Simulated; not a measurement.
Entries from a set of simulations; values are calculated unless marked as measured.

Lattice dynamics of CsI (Pm-3m). Symmetry: Pm-3m, No. 221, cubic system. The conventional cell has a = 4.507 Å, b = 4.507 Å, c = 4.507 Å, α = 90.00°, β = 90.00°, γ = 90.00°. Nearest to Cs lie 8 I at 3.90 Å. Nearest to I lie 8 Cs at 3.90 Å. Farther neighbours and most contacts between anions are not listed. The calculation used DFT PBEsol, scalar-relativistic, plane waves, PAW, with cutoff 420 eV, 6×6×6 k-mesh, fixed occupations in one of its runs. The space group after relaxation (within 0.01 Å) is Pm-3m, the volume per atom is 45.8 Å³ and the gap on the k-mesh is 3.85 eV. The highest optical mode at the zone centre (no LO-TO term) is 58.3 cm⁻¹ and the top of the zone-centre spectrum with the field is 86.8 cm⁻¹. The lowest optical zone-centre mode is 58.3 cm⁻¹. The mean high-frequency dielectric constant is 3.50 and the mean static dielectric constant is 7.75. The largest Born charge (third of the trace) is 1.32 e. The imaginary modes at Γ (the only wavevector solved) are none. It took 3 runs, 15 s in all on 4 threads of Arm Neoverse V2, shared host (the runs of this entry). The structure is stable against zone-centre distortions, since no mode there is imaginary; other wavevectors were not solved, so zone-boundary instabilities are untested. Without the field, the optical modes at Γ form one degenerate level at 58 cm⁻¹. Spin-orbit coupling is left out, which can matter for the heavy elements here. With the macroscopic field of the longitudinal modes the top of the zone-centre spectrum lies at 87 cm⁻¹, against 58 cm⁻¹ without it. These are harmonic frequencies at zero temperature: anharmonic shifts, linewidths and thermal expansion are left out.

[Hosts, paths, dates, database ids (printed as entryN), source tags and the programs' standing remarks are cut or masked in the printed files.]
